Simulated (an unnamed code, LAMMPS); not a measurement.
**What do other settings change for glassy 64SiO2-36Na2O (mol %) (84 atoms)?**

Density of this cell: 2.46 g/cm³. The cell holds 84 atoms: 18 Si, 20 Na and 46 O. Cell: a = 10.469 Å, b = 10.469 Å, c = 10.469 Å, α = 90.0°, β = 90.0°, γ = 90.0°. 84 atoms (18 Si, 20 Na, 46 O) placed at random at 2.46 g/cm³, melted at 4000 K for 10 ps at fixed volume with the Morse and Coulomb pair potential with partial charges (Pedone, Malavasi, Menziani, Cormack and Segre, J. Phys. Chem. B 110, 11780 (2006)). Quenched from 4000 K to 300 K at 10 K/ps and fixed volume, held 10 ps at zero pressure, then minimised at fixed cell.

Geometry: as built.

Reference run: Kohn-Sham DFT, PBE, PAW (set soft_2), plane waves (unnamed code), cutoff 420 eV, Γ point, fixed occupations.

- r.m.s. force component: 0.8651 eV/Å
- pressure: 5.705 GPa
- gap (highest filled to lowest empty level): 3.219 eV
- SCF cycles: 9
- time: 3.6 min on 4 threads of Arm Neoverse V1, shared host

**Question.** The same geometry is run again with each of these changes. How far do the results move, and how long does each run take?
- functional PBE0
- cutoff 250 eV
- cutoff 200 eV
- own harder PAW set (930 eV)
- k-mesh 2×2×2
- functional BLYP

Differences are against the plane-wave reference (Kohn-Sham DFT, PBE, PAW (set soft_2), plane waves), whose r.m.s. force component is 0.865 eV/Å. Energies are set beside the reference only for runs with its functional, potentials and electron count. The program adds a Pulay correction for the finite basis to its stress, so pressure follows the cutoff otherwise than in a code without one. Times are for 4 threads of Arm Neoverse V1, shared host. The reference's time includes Bader charges, ELF and grids, which some other runs skip.

| run | Δ force, r.m.s. (meV/Å) | share of r.m.s. force (%) | Δ energy (meV/atom) | Δ pressure (GPa) | Δ gap (eV) | cycles | time | host memory (GiB) |
| --- | --- | --- | --- | --- | --- | --- | --- | --- |
| reference | - | - | - | - | - | 9 | 3.6 min | 1.4 |
| functional PBE0 | 185 | 21.3 | - | -3.89 | 2.34 | 16 | 4.1 min | 3.4 |
| cutoff 250 eV | 120 | 13.9 | 1080 | 1.60 | -0.0961 | 10 | 8.7 s | 0.82 |
| cutoff 200 eV | 191 | 22.0 | 4627 | 0.216 | -0.407 | 11 | 7.8 s | 0.66 |
| own harder PAW set (930 eV) | 6.35 | 0.734 | - | -0.0577 | 0.0026 | 13 | 62 s | 4.3 |
| k-mesh 2×2×2 | 3.11 | 0.359 | -0.676 | 0.001 | 0.0023 | 9 | 2.5 min | 7.0 |
| functional BLYP | 19.3 | 2.23 | - | 1.05 | 0.0568 | 10 | 17 s | 1.4 |

Among the changes of functional, dispersion, potentials or spin set against this reference, functional PBE0 moves the forces most, by 185 meV/Å r.m.s. (21 %). Among numerical settings the force difference runs from 3.1 meV/Å (k-mesh 2×2×2) to 191 meV/Å (cutoff 200 eV). The gap changes by +2.34 eV with PBE0. 

[Hosts, paths, dates, database ids (printed as entryN), source tags and the programs' standing remarks are cut or masked in the printed files.]
